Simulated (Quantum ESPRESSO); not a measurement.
# Collinear magnetic orders of SrMn2As2 with Quantum ESPRESSO, part 2 of 3

Aim: find out which collinear order of SrMn2As2 costs least.

Quantum ESPRESSO 7.5; PBE; plane waves with GBRV 1.5 PBE potentials, no spin-orbit coupling.

So far, absolute magnetization (μB): step 2 (run 1 (ferro ++)) 6.53.

## (3) Run 2, typed as antiferro +−

Input file pw.in:

```
&CONTROL
  calculation = 'scf'
  prefix = 'pwscf'
  outdir = './tmp'
  pseudo_dir = './pseudo'
  disk_io = 'nowf'
  tprnfor = .true.
  tstress = .true.
/
&SYSTEM
  ibrav = 0
  celldm(1) = 8
  nat = 5
  ntyp = 4
  ecutwfc = 40
  ecutrho = 280
  nbnd = 34
  occupations = 'smearing'
  smearing = 'fd'
  degauss = 0.00734986
  nspin = 2
  starting_magnetization(1) = 0
  starting_magnetization(2) = 0.2333
  starting_magnetization(3) = -0.2333
  starting_magnetization(4) = 0
/
&ELECTRONS
  conv_thr = 1d-08
  electron_maxstep = 150
  mixing_beta = 0.3
/
ATOMIC_SPECIES
Sr     87.6200 sr_pbe_v1.uspp.F.UPF
Mn1    54.9380 mn_pbe_v1.5.uspp.F.UPF
Mn2    54.9380 mn_pbe_v1.5.uspp.F.UPF
As     74.9216 as_pbe_v1.uspp.F.UPF
CELL_PARAMETERS alat
   0.9628886845732    0.0000000000000    0.0000000000000
  -0.4814443422984    0.8338860618582    0.0000000000000
   0.0000000000000    0.0000000000000    1.7365324055280
ATOMIC_POSITIONS crystal
Sr      0.0000000000    0.0000000000    0.0000000000
Mn1     0.6666666700    0.3333333300    0.3876830000
Mn2     0.3333333300    0.6666666700    0.6123170000
As      0.6666666700    0.3333333300    0.7179570000
As      0.3333333300    0.6666666700    0.2820430000
K_POINTS automatic
8 8 4 0 0 0
```

The run is started by

```console
$ OMP_NUM_THREADS=1 mpirun -n 4 pw.x -nk 4 -in pw.in > pw.out
```

What it wrote:

```text
[banner, memory and clock lines left out]
Program PWSCF v.7.5 starts

     Message from routine setup:
     using ibrav=0 with symmetry is DISCOURAGED, use correct ibrav instead

     bravais-lattice index     =            0
     lattice parameter (alat)  =       8.0000  a.u.
     unit-cell volume          =     713.8972 (a.u.)^3
     number of atoms/cell      =            5
     number of atomic types    =            4
     number of electrons       =        50.00
     number of Kohn-Sham states=           34
     kinetic-energy cutoff     =      40.0000  Ry
     charge density cutoff     =     280.0000  Ry
     scf convergence threshold =      1.0E-08
     mixing beta               =       0.3000
     number of iterations used =            8  plain     mixing
     Exchange-correlation= SLA  PW   PBE  PBE
                           (   1   4   3   4   0   0   0)

     celldm(1)=   8.000000  celldm(2)=   0.000000  celldm(3)=   0.000000
     celldm(4)=   0.000000  celldm(5)=   0.000000  celldm(6)=   0.000000

     crystal axes: (cart. coord. in units of alat)
               a(1) = (   0.962889   0.000000   0.000000 )
               a(2) = (  -0.481444   0.833886   0.000000 )
               a(3) = (   0.000000   0.000000   1.736532 )

     reciprocal axes: (cart. coord. in units 2 pi/alat)
               b(1) = (  1.038542  0.599602 -0.000000 )
               b(2) = (  0.000000  1.199205  0.000000 )
               b(3) = (  0.000000 -0.000000  0.575860 )

     PseudoPot. # 1 for Sr read from file:
     sr_pbe_v1.uspp.F.UPF
     Pseudo is Ultrasoft + core correction, Zval = 10.0

     PseudoPot. # 2 for Mn read from file:
     mn_pbe_v1.5.uspp.F.UPF
     Pseudo is Ultrasoft + core correction, Zval = 15.0

     PseudoPot. # 3 for Mn read from file:
     mn_pbe_v1.5.uspp.F.UPF
     Pseudo is Ultrasoft + core correction, Zval = 15.0

     PseudoPot. # 4 for As read from file:
     as_pbe_v1.uspp.F.UPF
     Pseudo is Ultrasoft + core correction, Zval =  5.0

     atomic species   valence    mass     pseudopotential
     Sr               10.00    87.62000     Sr( 1.00)
     Mn1              15.00    54.93800     Mn( 1.00)
     Mn2              15.00    54.93800     Mn( 1.00)
     As                5.00    74.92160     As( 1.00)

     Starting magnetic structure
     atomic species   magnetization
     Sr              0.000
     Mn1             0.233
     Mn2            -0.233
     As              0.000

      6 Sym. Ops. (no inversion) found

   Cartesian axes

     site n.     atom                  positions (alat units)
         1        Sr     tau(   1) = (   0.0000000   0.0000000   0.0000000  )
         2        Mn1    tau(   2) = (   0.4814443   0.2779620   0.6732241  )
         3        Mn2    tau(   3) = (  -0.0000000   0.5559240   1.0633083  )
         4        As     tau(   4) = (   0.4814443   0.2779620   1.2467556  )
         5        As     tau(   5) = (  -0.0000000   0.5559240   0.4897768  )

     number of k points=    35  Fermi-Dirac smearing, width (Ry)=  0.0073
                       cart. coord. in units 2pi/alat
        k(    1) = (   0.0000000   0.0000000   0.0000000), wk =   0.0039062
        k(    2) = (   0.0000000   0.0000000   0.1439651), wk =   0.0078125
        k(    3) = (   0.0000000   0.0000000  -0.2879301), wk =   0.0039062
        k(    4) = (   0.0000000   0.1499006   0.0000000), wk =   0.0234375
        k(    5) = (   0.0000000   0.1499006   0.1439651), wk =   0.0234375
        [... 30 further k-points ...]

     Dense  grid:    56575 G-vectors     FFT dimensions: (  45,  45,  75)

     Smooth grid:    24427 G-vectors     FFT dimensions: (  32,  32,  60)

     Check: negative core charge=   -0.000020
     Generating pointlists ...
     new r_m :   0.3056 (alat units)  2.4450 (a.u.) for type    1
     new r_m :   0.2366 (alat units)  1.8927 (a.u.) for type    2
     new r_m :   0.2366 (alat units)  1.8927 (a.u.) for type    3
     new r_m :   0.2366 (alat units)  1.8927 (a.u.) for type    4

     Initial potential from superposition of free atoms

     starting charge      48.9657, renormalised to      50.0000

     negative rho (up, down):  3.229E-02 3.229E-02
     Starting wfcs are   47 randomized atomic wfcs

     Self-consistent Calculation

     iteration #  1     ecut=    40.00 Ry     beta= 0.30
     Davidson diagonalization with overlap
     ethr =  1.00E-02,  avg # of iterations =  2.0

     negative rho (up, down):  3.208E-02 3.208E-02

     total energy              =    -573.03770473 Ry
     estimated scf accuracy    <       1.32791486 Ry

     total magnetization       =     0.00 Bohr mag/cell
     absolute magnetization    =     7.05 Bohr mag/cell

     iteration #  2     ecut=    40.00 Ry     beta= 0.30
     Davidson diagonalization with overlap
     ethr =  2.66E-03,  avg # of iterations =  2.0

     negative rho (up, down):  3.207E-02 3.207E-02

     total energy              =    -573.16445385 Ry
     estimated scf accuracy    <       0.72743981 Ry

     total magnetization       =    -0.00 Bohr mag/cell
     absolute magnetization    =     6.67 Bohr mag/cell

     [... further iterations left out ...]

     iteration # 14     ecut=    40.00 Ry     beta= 0.30
     Davidson diagonalization with overlap
     ethr =  6.13E-10,  avg # of iterations =  2.3

     negative rho (up, down):  3.280E-02 3.280E-02

     total energy              =    -573.31187225 Ry
     estimated scf accuracy    <       0.00000002 Ry

     total magnetization       =    -0.00 Bohr mag/cell
     absolute magnetization    =     7.70 Bohr mag/cell

     iteration # 15     ecut=    40.00 Ry     beta= 0.30
     Davidson diagonalization with overlap
     ethr =  3.36E-11,  avg # of iterations =  5.0

     negative rho (up, down):  3.280E-02 3.280E-02

     Magnetic moment per site  (integrated on atomic sphere of radius R)
     atom   1 (R=0.306)  charge=  8.1398  magn=  0.0000
     atom   2 (R=0.237)  charge= 13.0746  magn=  3.3286
     atom   3 (R=0.237)  charge= 13.0747  magn= -3.3286
     atom   4 (R=0.237)  charge=  2.7291  magn=  0.0184
     atom   5 (R=0.237)  charge=  2.7291  magn= -0.0184

     End of self-consistent calculation

     [... lines left out ...]
     the Fermi energy is     9.8949 ev

!    total energy              =    -573.31187227 Ry
     estimated scf accuracy    <          1.7E-09 Ry
     smearing contrib. (-TS)   =      -0.00524173 Ry
     internal energy E=F+TS    =    -573.30663053 Ry

     The total energy is F=E-TS. E is the sum of the following terms:
     one-electron contribution =    -358.44346896 Ry
     hartree contribution      =     196.34974729 Ry
     xc contribution           =    -134.96973899 Ry
     ewald contribution        =    -276.24316987 Ry

     total magnetization       =    -0.00 Bohr mag/cell
     absolute magnetization    =     7.70 Bohr mag/cell

     convergence has been achieved in  15 iterations

     negative rho (up, down):  3.280E-02 3.280E-02

     Forces acting on atoms (cartesian axes, Ry/au):

     atom    1 type  1   force =     0.00000000    0.00000000   -0.00000087
     atom    2 type  2   force =     0.00000000   -0.00000000    0.00824980
     atom    3 type  3   force =     0.00000000   -0.00000000   -0.00825004
     atom    4 type  4   force =     0.00000000    0.00000000    0.01188759
     atom    5 type  4   force =     0.00000000    0.00000000   -0.01188649

     Total force =     0.020463     Total SCF correction =     0.000057

     Computing stress (Cartesian axis) and pressure

     negative rho (up, down):  3.280E-02 3.280E-02
          total   stress  (Ry/bohr**3)                   (kbar)     P=       36.90
   0.00033743   0.00000000   0.00000000           49.64        0.00        0.00
   0.00000000   0.00033743   0.00000000            0.00       49.64        0.00
   0.00000000   0.00000000   0.00007761            0.00        0.00       11.42
```

Elapsed: 61 s, on 4 MPI ranks of Arm Neoverse V1, shared host; peak memory 0.63 GiB; 4.1 min of CPU time.

Spin moment in the atom's sphere by atom:

```
atom  spin moment in the atom's sphere (μB)
 Sr1                                   0.00
 Mn2                                   3.33
 Mn3                                  -3.33
 As4                                   0.02
 As5                                  -0.02
```

Numbers from this step:

| Property | Result |
| --- | --- |
| smearing term TS | 0.07132 eV |
| pressure | 3.690 GPa |
| magnetization | 0 μB |
| absolute magnetization | 7.696 μB |
| final state | antiferromagnetic |

Spin density in the ac plane at fractional y = 0.333, with atoms of Mn and As within 0.2 Å of it.

Values in e/Å³, 24 rows by 14 columns, each cell a mean:
```
 0.0  0.0  0.0  0.0  0.0  0.0  0.0  0.0  0.0  0.0  0.0  0.0  0.0  0.0
 0.0  0.0  0.0  0.0  0.0  0.0  0.0  0.0  0.0  0.0  0.0  0.0  0.0  0.0
 0.0  0.0  0.0  0.0  0.0  0.0  0.0  0.0  0.0  0.0  0.0  0.0  0.0  0.0
 0.0  0.0  0.0  0.0  0.0  0.0  0.0  0.0  0.0  0.0  0.0  0.0  0.0  0.0
 0.0  0.0  0.0  0.0  0.0  0.0  0.0  0.0  0.0  0.0  0.0  0.0  0.0  0.0
 0.0  0.0  0.0  0.0  0.0  0.0  0.0  0.0  0.0  0.0  0.0  0.0  0.0  0.0
 0.0  0.0  0.0  0.0  0.0  0.0  0.0  0.0  0.0  0.0  0.0  0.0  0.0  0.0
 0.0  0.0 -0.1  0.0  0.0  0.0  0.0  0.0  0.0  0.0  0.0  0.0  0.0  0.0
 0.0 -0.1 -0.1 -0.1  0.0  0.0  0.0  0.0  0.0  0.0  0.0  0.0  0.0  0.0
 0.0 -0.1 -0.1 -0.1  0.0  0.0  0.0  0.0  0.0  0.0  0.0  0.0  0.0  0.0
 0.0 -0.1 -0.1 -0.1  0.0  0.0  0.0  0.0  0.0  0.0  0.0  0.0  0.0  0.0
 0.0  0.0  0.0  0.0  0.0  0.0  0.0  0.1  0.1  0.1  0.1  0.1  0.0  0.0
 0.0  0.0  0.0  0.0  0.0  0.0  0.1  0.3  0.6  0.9  0.6  0.3  0.1  0.0
 0.0  0.0  0.0  0.0  0.0  0.1  0.2  0.7  2.4  3.7  2.3  0.7  0.2  0.1
 0.0  0.0  0.0  0.0  0.0  0.1  0.3  1.2  4.1  5.2  4.0  1.2  0.3  0.1
 0.0  0.0  0.0  0.0  0.0  0.1  0.2  0.8  2.5  3.5  2.5  0.8  0.2  0.1
 0.0  0.0  0.0  0.0  0.0  0.0  0.1  0.3  0.7  0.9  0.6  0.3  0.1  0.0
 0.0  0.0  0.0  0.0  0.0  0.0  0.0  0.1  0.2  0.2  0.2  0.1  0.0  0.0
 0.0  0.0  0.0  0.0  0.0  0.0  0.0  0.0  0.1  0.1  0.1  0.0  0.0  0.0
 0.0  0.0  0.0  0.0  0.0  0.0  0.0  0.0  0.0  0.0  0.0  0.0  0.0  0.0
 0.0  0.0  0.0  0.0  0.0  0.0  0.0  0.0  0.0  0.0  0.0  0.0  0.0  0.0
 0.0  0.0  0.0  0.0  0.0  0.0  0.0  0.0  0.0  0.0  0.0  0.0  0.0  0.0
 0.0  0.0  0.0  0.0  0.0  0.0  0.0  0.0  0.0  0.0  0.0  0.0  0.0  0.0
 0.0  0.0  0.0  0.0  0.0  0.0  0.0  0.0  0.0  0.0  0.0  0.0  0.0  0.0
```
Columns run along a (4.1 Å), rows up along c (7.4 Å). Atoms in or near the plane, at fractional coordinates: Mn at (0.67, 0.39), As at (0.67, 0.72).

Valence density in the ac plane at fractional y = 0.333, with atoms of Mn and As within 0.2 Å of it. It is the smooth field of the valence electrons, not physical close to the nuclei.

Ten steps, logarithmic in the rise over the least value, from '_' (0 e/Å³) to '@' (17 e/Å³), each cell a mean:
```
__......____________________
____..______________________
____________..............__
__________....::::::::::....
__________..::::--::--::::..
..______..::::::..::..::::::
....__....::::::--**--::::::
..........::::::..--..::::::
............::--::::::--::..
............::::------::::..
..______......::::::::::....
__________....::------::....
__________..::--++**++--::..
....__......::**@@@@@@**::..
............--##@@@@@@##--..
............--**@@@@@@**--..
............::--**##**--::..
................::--::......
............................
..........__________________
__......____________________
____..______________________
__......____________________
__......____________________
```
Columns run along a (4.1 Å), rows up along c (7.4 Å). Atoms in or near the plane, at fractional coordinates: Mn at (0.67, 0.39), As at (0.67, 0.72).

## (4) Start 3: no spin polarisation

Changes to pw.in since step 3:

```diff
@@ -13,3 +13,3 @@
   nat = 5
-  ntyp = 4
+  ntyp = 3
   ecutwfc = 40
@@ -20,7 +20,2 @@
   degauss = 0.00734986
-  nspin = 2
-  starting_magnetization(1) = 0
-  starting_magnetization(2) = 0.2333
-  starting_magnetization(3) = -0.2333
-  starting_magnetization(4) = 0
 /
@@ -33,4 +28,3 @@
 Sr     87.6200 sr_pbe_v1.uspp.F.UPF
-Mn1    54.9380 mn_pbe_v1.5.uspp.F.UPF
-Mn2    54.9380 mn_pbe_v1.5.uspp.F.UPF
+Mn     54.9380 mn_pbe_v1.5.uspp.F.UPF
 As     74.9216 as_pbe_v1.uspp.F.UPF
@@ -42,4 +36,4 @@
 Sr      0.0000000000    0.0000000000    0.0000000000
-Mn1     0.6666666700    0.3333333300    0.3876830000
-Mn2     0.3333333300    0.6666666700    0.6123170000
+Mn      0.6666666700    0.3333333300    0.3876830000
+Mn      0.3333333300    0.6666666700    0.6123170000
 As      0.6666666700    0.3333333300    0.7179570000
```

What it wrote:

```text
     [... lines left out ...]
Program PWSCF v.7.5 starts
     [... lines left out ...]
     number of atoms/cell      =            5
     [... lines left out ...]
     number of electrons       =        50.00
     number of Kohn-Sham states=           34
     kinetic-energy cutoff     =      40.0000  Ry
     charge density cutoff     =     280.0000  Ry
     scf convergence threshold =      1.0E-08
     [... lines left out ...]
     12 Sym. Ops., with inversion, found
     [... lines left out ...]
     number of k points=    35  Fermi-Dirac smearing, width (Ry)=  0.0073
     [... lines left out ...]
     iteration # 13     ecut=    40.00 Ry     beta= 0.30
     [... lines left out ...]
     the Fermi energy is     9.4927 ev
!    total energy              =    -573.19112014 Ry
     estimated scf accuracy    <          3.6E-09 Ry
     smearing contrib. (-TS)   =      -0.02097244 Ry
     [... lines left out ...]
     convergence has been achieved in  13 iterations
     [... lines left out ...]
     Total force =     0.072889     Total SCF correction =     0.000373
     [... lines left out ...]
          total   stress  (Ry/bohr**3)                   (kbar)     P=      -72.65
     [... lines left out ...]
```

Wall time 29 s (4 MPI ranks); peak memory 0.49 GiB; 1.9 min of CPU time.

This step gave:

| Property | Result |
| --- | --- |
| smearing term TS | 0.2853 eV |
| pressure | -7.265 GPa |
| final state | non-magnetic (no spin polarisation) |

[end of part 2 of 3]

[Logs and program files are shortened in this print: banners, set-up blocks, solver, clock and traceback lines can be left out without a mark of their own.]

[Logs are printed without paths, hosts, clocks, repeated set-up lines and the standing remarks that a program may print on its own settings, such as how far it seeks lower states.]

[Hosts, paths, dates, database ids (printed as entryN), source tags and the programs' standing remarks are cut or masked in the printed files.]

[Where a cell is said to come from a database of computed structures, the database is the Materials Project.]
